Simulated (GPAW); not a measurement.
## A GW chain in GPAW: RbO (Immm)

Wanted: ground state, empty states, screening and self-energy for RbO (Immm).

Calculated with GPAW 26.7.0; LDA and many-body steps on it, plane waves.

Report form: the programs' logs are mostly left out.

The database entry behind the starting cell has ideal inner coordinates that were not refined, so it need not match the best structure at ambient conditions.

### Step 1. Starting point

The structure is orthorhombic, space group Immm (No. 71). The conventional cell has a = 4.201 Å, b = 5.983 Å, c = 7.075 Å, α = 90.00°, β = 90.00°, γ = 90.00°. Nearest to Rb lie 6 O at 2.85 to 2.86 Å. Nearest to O lie 1 O at 1.50 Å and 6 Rb at 2.85 to 2.86 Å. Farther neighbours and most contacts between anions are not listed.

The cell and positions come from the Crystallography Open Database and are kept as given unless a step says otherwise.

### Step 2. Ground state

This step: GPAW 26.7.0; DFT, LDA, plane waves, PAW.

The ground-state density comes first.

The input, run.py:

```python
import json
import numpy as np
from gpaw.mpi import world
from ase import Atoms
from gpaw import GPAW, PW, FermiDirac

atoms = Atoms(['Rb', 'Rb', 'O', 'O'],
    cell=[[-2.1005000000, 2.9915000000, 3.5375000000],
      [2.1005000000, -2.9915000000, 3.5375000000],
      [2.1005000000, 2.9915000000, -3.5375000000]],
    scaled_positions=[[0.7500000000, 0.7500000000, 0.0000000000],
      [0.2500000000, 0.2500000000, 0.0000000000],
      [0.6250000000, 0.0000000000, 0.6250000000],
      [0.3750000000, 0.0000000000, 0.3750000000]],
    pbc=(True, True, True))
calc = GPAW(mode=PW(600),
    xc='LDA',
    kpts={'size': (8, 8, 8), 'gamma': True},
    occupations=FermiDirac(0.001),
    nbands=-8,
    convergence={'density': 1e-6, 'bands': -3},
    maxiter=100,
    txt='gs.txt')
atoms.calc = calc
res = {'energy': atoms.get_potential_energy()}
kpts = calc.get_ibz_k_points()
res['kpts'] = kpts
res['eigenvalues'] = [calc.get_eigenvalues(kpt=k) for k in range(len(kpts))]
res['n_electrons'] = calc.get_number_of_electrons()
calc.write('gs.gpw')

if world.rank == 0:
    with open('result.json', 'w') as f:
        json.dump(res, f, default=lambda x: x.tolist())
```

Command:

```console
> mpirun -n 4 gpaw python run.py
```

Run time: 33 s. Hardware: 4 MPI ranks of Arm Neoverse V2, shared host; peak memory 0.87 GiB.

This step gave:

```yaml
total_energy: -18.12 eV
gap: 1.522 eV
k_of_the_valence_top: 0, 0, 0
k_of_the_conduction_bottom: 0.125, -0.125, 0.125
least_direct_gap: 1.615 eV
```

The gap is indirect, with the least direct gap 0.09 eV higher.

### Step 3. Empty states on the mesh, 4×4×4 mesh, 61 bands

The sums over transitions need many empty states on a uniform mesh; this step solves for them.

The input, run.py:

```python
import json
import numpy as np
from gpaw.mpi import world
from gpaw import GPAW

calc = GPAW('gs.gpw').fixed_density(kpts={'size': (4, 4, 4), 'gamma': True},
    nbands=71,
    convergence={'bands': 61},
    txt='nscf.txt')
calc.write('full.gpw', mode='all')
res = {}
kpts = calc.get_ibz_k_points()
res['kpts'] = kpts
res['eigenvalues'] = [calc.get_eigenvalues(kpt=k) for k in range(len(kpts))]
res['n_electrons'] = calc.get_number_of_electrons()

if world.rank == 0:
    with open('result.json', 'w') as f:
        json.dump(res, f, default=lambda x: x.tolist())
```

Command:

```console
> mpirun -n 4 gpaw python run.py
```

Run time: 21 s. Hardware: 4 MPI ranks; peak memory 0.88 GiB.

Numbers from this step:

* gap: 1.615 eV
* k of the valence top: 0, 0, 0
* k of the conduction bottom: 0, 0, 0
* least direct gap: 1.615 eV
* k points computed: 18
* lowest point of the top converged band, above the valence top: 31.19 eV

On this mesh the gap is 1.615 eV. The earlier step found 1.522 eV, so this mesh misses an edge.

### Step 4. Screening and self-energy, 4×4×4 mesh, 51 bands, screening to 40 eV

G0W0 replaces the xc potential by the self-energy, built once from these orbitals. Only a window of levels is corrected, while the sums run over the empty bands that the input names.

This step: G0W0 on LDA, plane waves, PAW.

The input, run.py:

```python
import json
import numpy as np
from gpaw.mpi import world
from gpaw.response.g0w0 import G0W0

gw = G0W0('full.gpw',
    filename='gw',
    kpts=[0],
    bands=(13, 17),
    ecut=40,
    nbands=51,
    integrate_gamma='WS',
    ppa=True)
gw.calculate()
res = {mode: {k: v for k, v in r.items() if k != 'sigma_eskwn'}
       for mode, r in gw.all_results.items()}

if world.rank == 0:
    with open('result.json', 'w') as f:
        json.dump(res, f, default=lambda x: x.tolist())
```

Command:

```console
> mpirun -n 4 gpaw python run.py
```

Run time: 41 s. Hardware: 4 MPI ranks; peak memory 1.1 GiB.

This step gave:

```yaml
g0w0_gap_on_the_points_computed: 3.669 eV
least_direct_g0w0_gap_on_the_computed_points: 3.669 eV
z_at_the_valence_top: 0.7935
z_at_the_conduction_bottom: 0.8703
starting_gap_on_the_mesh: 1.615 eV
k_of_the_valence_top: 0, 0, 0
k_of_the_conduction_bottom: 0, 0, 0
```

The gap on the mesh goes from 1.61 eV to 3.67 eV, a correction of +2.05 eV. The start differs from the 1.52 eV found before because the two sample other k points.

Limits: finite bands, cutoff and mesh; no spin-orbit coupling. v1 is the top filled band, c1 the lowest empty one. Levels before and after the correction, in eV, zero at the valence-band top of each column:

```csv
,conduction bottom,valence top
Kohn-Sham,1.61,0.00
G0W0,3.67,0.00
```

```csv
,level,energy (eV)
Kohn-Sham,Γ v2,-0.536
Kohn-Sham,Γ v1,0.000
Kohn-Sham,Γ c1,1.615
Kohn-Sham,Γ c2,2.972
G0W0,Γ v2,-0.587
G0W0,Γ v1,0.000
G0W0,Γ c1,3.669
G0W0,Γ c2,5.923
```

### Step 5. Where the time went

Times are wall times on 4 MPI ranks of Arm Neoverse V2, shared host, good to a factor of about two.

```csv
step,time,share,memory (GiB)
ground state,33 s,34 %,0.87
empty states on the mesh,21 s,22 %,0.88
screening and self-energy,41 s,43 %,1.1
```

### Step 6. Summary of results

```
LDA gap                              : 1.52 eV, indirect
G0W0 gap on the mesh                 : 3.67 eV
G0W0 gap over the zone (rigid shift) : 3.58 eV
GW settings                          : 4×4×4 mesh, 51 bands, screening to 40 eV, Godby-Needs plasmon pole
known limits                         : not at the basis limit; no spin-orbit coupling
```

In words: G0W0 moves the gap on the mesh from 1.61 eV to 3.67 eV (+2.05 eV), with Z of 0.79 and 0.87 at the edges. The mesh misses the band edges by 0.09 eV in all; a rigid shift gives 3.58 eV for the zone. Only 1 of the mesh's irreducible points was corrected, so a valley elsewhere could overtake. Bands and cutoff are finite, so the gap is not at the basis limit. The miss can reach some tenths of an eV and take either sign; the mesh is an error of its own. These stock PAW sets were not made for GW. In the G0W0 run levels were corrected at 1 k point alone, so a gap called «on the mesh» is the least over those, and an edge elsewhere would be missed. A denser mesh or path gives a starting gap of 1.52 eV: the GW mesh misses a band edge, so its gaps are not the fundamental one. The many-body steps are scalar-relativistic: spin-orbit coupling is not in them.

[Paths, hosts, dates, memory and timing lines, banners, echoed tables and standing remarks are left out of the program output.]

[Logs are printed without paths, hosts, clocks, repeated set-up lines and the standing remarks that a program may print on its own settings, such as how far it seeks lower states.]

[Runs of the session that timed out or met a known fault of the program may be left out.]

[Hosts, paths, dates, database ids (printed as entryN), source tags and the programs' standing remarks are cut or masked in the printed files.]
